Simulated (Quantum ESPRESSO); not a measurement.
# BAs (F-43m): thermal conductivity from displaced supercells, part 3 of 5

Aim: the lattice thermal conductivity of BAs, from forces on displaced supercells.

What experiment has found for this phase:
- thermal conductivity 1160 W/m/K near room temperature (given in “Boron isotope effect on the thermal conductivity of boron arsenide single crystals”, 2019, arxiv:1910.02152)
- thermal conductivity 1000 W/m/K near room temperature (given in “Thermal expansion coefficient and lattice anharmonicity of cubic boron arsenide”, 2019, arxiv:1903.01668)

Quantum ESPRESSO 7.5; DFT LDA, scalar-relativistic, plane waves, GBRV ultrasoft pseudopotentials.

So far. Step 2 (A first coarse run): The start is under -2.5 GPa at this level and looks like an insulator or semiconductor on this mesh. Step 3 (Finding the static equilibrium): After the last step pw.x solved the final cell once more on a basis chosen for it, which moves the energy without moving the atoms. The relaxed cell has a = 4.748 Å (conventional setting).

### 4. Ground state at this cell

A tight ground state at this cell gives the energy of this member; its pressure is the stress at this cutoff, which can carry an offset from the finite basis.

File scf.in:

```
 &control
    calculation='scf',
    prefix='x',
    outdir='./tmp',
    pseudo_dir='./pseudo',
    tprnfor=.true.,
    tstress=.true.,
 /
 &system
    ibrav=0,
    nat=2,
    ntyp=2,
    ecutwfc=40.0,
    ecutrho=240.0,
    occupations='fixed',
    nbnd=6,
 /
 &electrons
    conv_thr=1.0d-12,
    mixing_beta=0.7,
    electron_maxstep=100,
 /
ATOMIC_SPECIES
 B      10.8100  B.upf
 As     74.9216  As.upf
CELL_PARAMETERS angstrom
     0.000000000    2.374000000    2.374000000
     2.374000000    0.000000000    2.374000000
     2.374000000    2.374000000    0.000000000
ATOMIC_POSITIONS crystal
 B      0.000000000   0.000000000   0.000000000
 As     0.250000000   0.250000000   0.250000000
K_POINTS automatic
 12 12 12 0 0 0
```

On the command line:

```bash
$ OMP_NUM_THREADS=1 mpirun -n 8 pw.x -nk 8 -in scf.in > scf.out
```

What it wrote:

```text
[banner, memory and clock lines left out]
Program PWSCF v.7.5

     Message from routine setup:
     using ibrav=0 with symmetry is DISCOURAGED, use correct ibrav instead

     G-vector sticks info

     bravais-lattice index     =            0
     lattice parameter (alat)  =       6.3445  a.u.
     unit-cell volume          =     180.5796 (a.u.)^3
     number of atoms/cell      =            2
     number of atomic types    =            2
     number of electrons       =         8.00
     number of Kohn-Sham states=            6
     kinetic-energy cutoff     =      40.0000  Ry
     charge density cutoff     =     240.0000  Ry
     scf convergence threshold =      1.0E-12
     mixing beta               =       0.7000
     number of iterations used =            8  plain     mixing
     Exchange-correlation= SLA  PZ   NOGX NOGC
                           (   1   1   0   0   0   0   0)

     celldm(1)=   6.344459  celldm(2)=   0.000000  celldm(3)=   0.000000
     celldm(4)=   0.000000  celldm(5)=   0.000000  celldm(6)=   0.000000

     crystal axes: (cart. coord. in units of alat)
               a(1) = (   0.000000   0.707107   0.707107 )
               a(2) = (   0.707107   0.000000   0.707107 )
               a(3) = (   0.707107   0.707107   0.000000 )

     reciprocal axes: (cart. coord. in units 2 pi/alat)
               b(1) = ( -0.707107  0.707107  0.707107 )
               b(2) = (  0.707107 -0.707107  0.707107 )
               b(3) = (  0.707107  0.707107 -0.707107 )

     PseudoPot. # 1 for B  read from file:
     ./pseudo/B.upf
     Pseudo is Ultrasoft + core correction, Zval =  3.0
     Using radial grid of  781 points,  4 beta functions with:
                l(1) =   0
                l(2) =   0
                l(3) =   1
                l(4) =   1
     Q(r) pseudized with  8 coefficients,  rinner =    1.100   1.100   1.100

     PseudoPot. # 2 for As read from file:
     ./pseudo/As.upf
     Pseudo is Ultrasoft + core correction, Zval =  5.0
     Using radial grid of  875 points,  6 beta functions with:
                l(1) =   0
                l(2) =   0
                l(3) =   1
                l(4) =   1
                l(5) =   2
                l(6) =   2
     Q(r) pseudized with  8 coefficients,  rinner =    1.300   1.300   1.300
                                                       1.300   1.300

     atomic species   valence    mass     pseudopotential
     B                 3.00    10.81000     B ( 1.00)
     As                5.00    74.92160     As( 1.00)

     24 Sym. Ops. (no inversion) found

   Cartesian axes

     site n.     atom                  positions (alat units)
         1        B      tau(   1) = (   0.0000000   0.0000000   0.0000000  )
         2        As     tau(   2) = (   0.3535534   0.3535534   0.3535534  )

     number of k points=    72
                       cart. coord. in units 2pi/alat
        k(    1) = (   0.0000000   0.0000000   0.0000000), wk =   0.0011574
        k(    2) = (   0.0589256   0.0589256  -0.0589256), wk =   0.0092593
        k(    3) = (   0.1178511   0.1178511  -0.1178511), wk =   0.0092593
        k(    4) = (   0.1767767   0.1767767  -0.1767767), wk =   0.0092593
        k(    5) = (   0.2357023   0.2357023  -0.2357023), wk =   0.0092593
        k(    6) = (   0.2946278   0.2946278  -0.2946278), wk =   0.0092593
        k(    7) = (  -0.3535534  -0.3535534   0.3535534), wk =   0.0046296
        k(    8) = (   0.1178511   0.0000000  -0.0000000), wk =   0.0069444
        k(    9) = (   0.1767767   0.0589256  -0.0589256), wk =   0.0277778
        k(   10) = (   0.2357023   0.1178511  -0.1178511), wk =   0.0277778
        k(   11) = (   0.2946278   0.1767767  -0.1767767), wk =   0.0277778
        k(   12) = (   0.3535534   0.2357023  -0.2357023), wk =   0.0277778
        k(   13) = (  -0.2946278  -0.4124790   0.4124790), wk =   0.0277778
        k(   14) = (  -0.2357023  -0.3535534   0.3535534), wk =   0.0277778
        k(   15) = (  -0.1767767  -0.2946278   0.2946278), wk =   0.0277778
        k(   16) = (  -0.1178511  -0.2357023   0.2357023), wk =   0.0277778
[...]
k(   65) = (  -0.2357023  -0.4714045   0.7071068), wk =   0.0277778
        k(   66) = (  -0.1767767  -0.4124790   0.6481812), wk =   0.0555556
        k(   67) = (  -0.1178511  -0.3535534   0.5892557), wk =   0.0277778
        k(   68) = (  -0.1178511  -0.4714045   0.7071068), wk =   0.0277778
        k(   69) = (  -0.0589256  -0.4124790   0.6481812), wk =   0.0555556
        k(   70) = (   0.0000000  -0.3535534   0.5892557), wk =   0.0277778
        k(   71) = (  -0.7071068   0.2357023   0.0000000), wk =   0.0138889
        k(   72) = (  -0.7071068   0.3535534   0.0000000), wk =   0.0069444

     Dense  grid:    11311 G-vectors     FFT dimensions: (  32,  32,  32)

     Smooth grid:     6183 G-vectors     FFT dimensions: (  25,  25,  25)

     Initial potential from superposition of free atoms

     starting charge       7.9996, renormalised to       8.0000
     Starting wfcs are    8 randomized atomic wfcs

     per-process dynamical memory:    14.4 Mb

     Self-consistent Calculation

     iteration #  1     ecut=    40.00 Ry     beta= 0.70
     Davidson diagonalization with overlap
     ethr =  1.00E-02,  avg # of iterations =  2.6

     total energy              =     -46.14841903 Ry
     estimated scf accuracy    <       0.15119343 Ry

     iteration #  2     ecut=    40.00 Ry     beta= 0.70
     Davidson diagonalization with overlap
     ethr =  1.89E-03,  avg # of iterations =  2.1

     total energy              =     -46.18557421 Ry
     estimated scf accuracy    <       0.03703869 Ry

     iteration #  3     ecut=    40.00 Ry     beta= 0.70
     Davidson diagonalization with overlap
     ethr =  4.63E-04,  avg # of iterations =  1.6

     total energy              =     -46.19172993 Ry
     estimated scf accuracy    <       0.00048442 Ry

     iteration #  4     ecut=    40.00 Ry     beta= 0.70
     Davidson diagonalization with overlap
     ethr =  6.06E-06,  avg # of iterations =  6.3

     total energy              =     -46.19222335 Ry
     estimated scf accuracy    <       0.00032571 Ry

     iteration #  5     ecut=    40.00 Ry     beta= 0.70
     Davidson diagonalization with overlap
     ethr =  4.07E-06,  avg # of iterations =  2.1

     total energy              =     -46.19230652 Ry
     estimated scf accuracy    <       0.00000448 Ry

     iteration #  6     ecut=    40.00 Ry     beta= 0.70
     Davidson diagonalization with overlap
     ethr =  5.61E-08,  avg # of iterations =  5.0

     total energy              =     -46.19231173 Ry
[...]
ethr =  2.09E-11,  avg # of iterations =  3.7

     total energy              =     -46.19231195 Ry
     estimated scf accuracy    <          2.9E-11 Ry

     iteration # 11     ecut=    40.00 Ry     beta= 0.70
     Davidson diagonalization with overlap
     ethr =  3.62E-13,  avg # of iterations =  5.8

     total energy              =     -46.19231195 Ry
     estimated scf accuracy    <          5.4E-11 Ry

     iteration # 12     ecut=    40.00 Ry     beta= 0.70
     Davidson diagonalization with overlap
     ethr =  3.62E-13,  avg # of iterations =  2.1

     total energy              =     -46.19231195 Ry
     estimated scf accuracy    <          1.2E-12 Ry

     iteration # 13     ecut=    40.00 Ry     beta= 0.70
     Davidson diagonalization with overlap
     ethr =  1.00E-13,  avg # of iterations =  1.5

     End of self-consistent calculation

          k = 0.0000 0.0000 0.0000 (   749 PWs)   bands (ev):

    -6.9466   8.6155   8.6155   8.6155  11.9072  11.9072

          k = 0.0589 0.0589-0.0589 (   764 PWs)   bands (ev):

    -6.8309   7.5723   8.3926   8.3926  12.0748  12.2012

          k = 0.1179 0.1179-0.1179 (   785 PWs)   bands (ev):

    -6.4878   5.6335   7.9229   7.9229  11.9874  12.8097

          k = 0.1768 0.1768-0.1768 (   778 PWs)   bands (ev):

    -5.9319   3.6282   7.4506   7.4506  11.7724  13.2985

          k = 0.2357 0.2357-0.2357 (   769 PWs)   bands (ev):

    -5.2042   1.8021   7.0811   7.0811  11.5816  13.4644

          k = 0.2946 0.2946-0.2946 (   769 PWs)   bands (ev):

    -4.4339   0.3543   6.8515   6.8515  11.4600  13.4344

          k =-0.3536-0.3536 0.3536 (   778 PWs)   bands (ev):

    -4.0313  -0.2768   6.7740   6.7740  11.4189  13.4007

          k = 0.1179 0.0000-0.0000 (   773 PWs)   bands (ev):

    -6.7923   7.9106   7.9778   7.9778  11.5070  12.7135

          k = 0.1768 0.0589-0.0589 (   781 PWs)   bands (ev):

    -6.5247   6.2628   7.4418   7.8149  11.5655  13.0155

          k = 0.2357 0.1179-0.1179 (   789 PWs)   bands (ev):

    -6.0383   4.3058   6.9742   7.3614  11.8937  13.0606

          k = 0.2946 0.1768-0.1768 (   776 PWs)   bands (ev):

    -5.3625   2.4349   6.6529   6.8627  11.9508  13.2003

          k = 0.3536 0.2357-0.2357 (   772 PWs)   bands (ev):

    -4.5841   0.8502   6.4416   6.5050  11.8823  13.2518

          k =-0.2946-0.4125 0.4125 (   775 PWs)   bands (ev):

    -3.9925  -0.1142   6.1489   6.5349  11.8510  13.2980

          k =-0.2357-0.3536 0.3536 (   773 PWs)   bands (ev):

    -4.1353   0.1045   6.0123   6.7336  11.8940  13.4438

          k =-0.1768-0.2946 0.2946 (   771 PWs)   bands (ev):

    -4.8454   1.3363   6.0489   7.0811  12.0073  13.5183

          k =-0.1179-0.2357 0.2357 (   774 PWs)   bands (ev):

    -5.6065   3.0395   6.2683   7.5410  12.1711  13.2360

          k =-0.0589-0.1768 0.1768 (   775 PWs)   bands (ev):

[...]
k =-0.0000-0.1179 0.1179 (   771 PWs)   bands (ev):

[...]
k = 0.2357 0.0000-0.0000 (   785 PWs)   bands (ev):

[...]
k = 0.2946 0.0589-0.0589 (   777 PWs)   bands (ev):

[...]
k = 0.3536 0.1179-0.1179 (   773 PWs)   bands (ev):

[...]
k = 0.4125 0.1768-0.1768 (   777 PWs)   bands (ev):

[...]
k =-0.2357-0.4714 0.4714 (   772 PWs)   bands (ev):

[...]
k =-0.1768-0.4125 0.4125 (   771 PWs)   bands (ev):

[...]
k =-0.1179-0.3536 0.3536 (   773 PWs)   bands (ev):

[...]
k =-0.0589-0.2946 0.2946 (   783 PWs)   bands (ev):

[...]
k = 0.0000-0.2357 0.2357 (   779 PWs)   bands (ev):

[...]
k = 0.3536 0.0000 0.0000 (   769 PWs)   bands (ev):

[...]
k = 0.4125 0.0589-0.0589 (   777 PWs)   bands (ev):

[...]
k = 0.4714 0.1179-0.1179 (   772 PWs)   bands (ev):

[...]
k =-0.1768-0.5303 0.5303 (   768 PWs)   bands (ev):

[...]
k =-0.1179-0.4714 0.4714 (   765 PWs)   bands (ev):

[...]
k =-0.0589-0.4125 0.4125 (   773 PWs)   bands (ev):

[...]
k = 0.0000-0.3536 0.3536 (   784 PWs)   bands (ev):

[...]
k = 0.4714 0.0000-0.0000 (   769 PWs)   bands (ev):

[...]
k = 0.5303 0.0589-0.0589 (   774 PWs)   bands (ev):

[...]
k =-0.1179-0.5893 0.5893 (   769 PWs)   bands (ev):

[...]
k =-0.0589-0.5303 0.5303 (   764 PWs)   bands (ev):

[...]
k = 0.5893 0.0000-0.0000 (   769 PWs)   bands (ev):

[...]
k = 0.0000-0.5893 0.5893 (   764 PWs)   bands (ev):

[...]
k =-0.7071 0.0000 0.0000 (   774 PWs)   bands (ev):

[...]
k = 0.2357 0.1179 0.0000 (   780 PWs)   bands (ev):

[...]
k = 0.2946 0.1768-0.0589 (   778 PWs)   bands (ev):

[...]
k = 0.3536 0.2357-0.1179 (   773 PWs)   bands (ev):

[...]
k = 0.3536 0.1179 0.0000 (   773 PWs)   bands (ev):

[...]
k = 0.4125 0.1768-0.0589 (   775 PWs)   bands (ev):

[...]
k = 0.0000-0.2357 0.3536 (   770 PWs)   bands (ev):

[...]
k = 0.4714 0.1179-0.0000 (   768 PWs)   bands (ev):

[...]
k =-0.1179-0.5893 0.7071 (   765 PWs)   bands (ev):

[...]
k =-0.0589-0.5303 0.6482 (   764 PWs)   bands (ev):

[...]
k =-0.0000-0.4714 0.5893 (   766 PWs)   bands (ev):

[...]
k =-0.7071 0.1179-0.0000 (   764 PWs)   bands (ev):

[...]
k =-0.2357-0.4714 0.7071 (   777 PWs)   bands (ev):

[...]
k =-0.1768-0.4125 0.6482 (   764 PWs)   bands (ev):

[...]
k =-0.1179-0.3536 0.5893 (   760 PWs)   bands (ev):

[...]
k =-0.1179-0.4714 0.7071 (   767 PWs)   bands (ev):

    -3.1314   0.9245   3.3185   4.1296  12.2917  12.9829

          k =-0.0589-0.4125 0.6482 (   763 PWs)   bands (ev):

    -2.7328   0.6200   2.8415   3.9282  12.7629  14.3398

          k = 0.0000-0.3536 0.5893 (   761 PWs)   bands (ev):

    -2.8782   0.7520   2.6704   4.2458  13.0635  14.9599

          k =-0.7071 0.2357 0.0000 (   768 PWs)   bands (ev):

    -2.6034   0.4350   3.3536   3.5406  12.3877  12.5667

          k =-0.7071 0.3536 0.0000 (   772 PWs)   bands (ev):

    -2.5582   0.5934   2.9985   3.2908  13.8360  14.6272

     highest occupied, lowest unoccupied level (ev):     8.6155    9.7233

!    total energy              =     -46.19231195 Ry
     estimated scf accuracy    <          1.5E-13 Ry

     The total energy is the sum of the following terms:
     one-electron contribution =       6.79728713 Ry
     hartree contribution      =       1.23062549 Ry
     xc contribution           =     -34.16505586 Ry
     ewald contribution        =     -20.05516871 Ry

     convergence has been achieved in  13 iterations

     Forces acting on atoms (cartesian axes, Ry/au):

     atom    1 type  1   force =     0.00000000   -0.00000000    0.00000000
     atom    2 type  2   force =     0.00000000    0.00000000    0.00000000

     Total force =     0.000000     Total SCF correction =     0.000000

     Computing stress (Cartesian axis) and pressure

          total   stress  (Ry/bohr**3)                   (kbar)     P=        0.02
   0.00000015   0.00000000   0.00000000            0.02        0.00        0.00
   0.00000000   0.00000015   0.00000000            0.00        0.02        0.00
   0.00000000   0.00000000   0.00000015            0.00        0.00        0.02

     XML data file, charge density, pseudopotentials, collected wavefunctions
```

It took 3.1 s on 8 MPI ranks of Arm Neoverse N1, shared host.

Numbers from this step:

- pressure: 0.002 GPa
- gap on the k-mesh: 1.108 eV

On a basis chosen for the relaxed cell the pressure is 0.002 GPa, small enough for phonons.

(Continued in part 4 of 5.)

[Logs are printed without paths, hosts, clocks, repeated set-up lines and the standing remarks that a program may print on its own settings, such as how far it seeks lower states.]

[Hosts, paths, dates, database ids (printed as entryN), source tags and the programs' standing remarks are cut or masked in the printed files.]

[A step with changed settings may run another functional than the one named; its input shows which.]

[Of the runs on displaced cells, only some may be shown.]
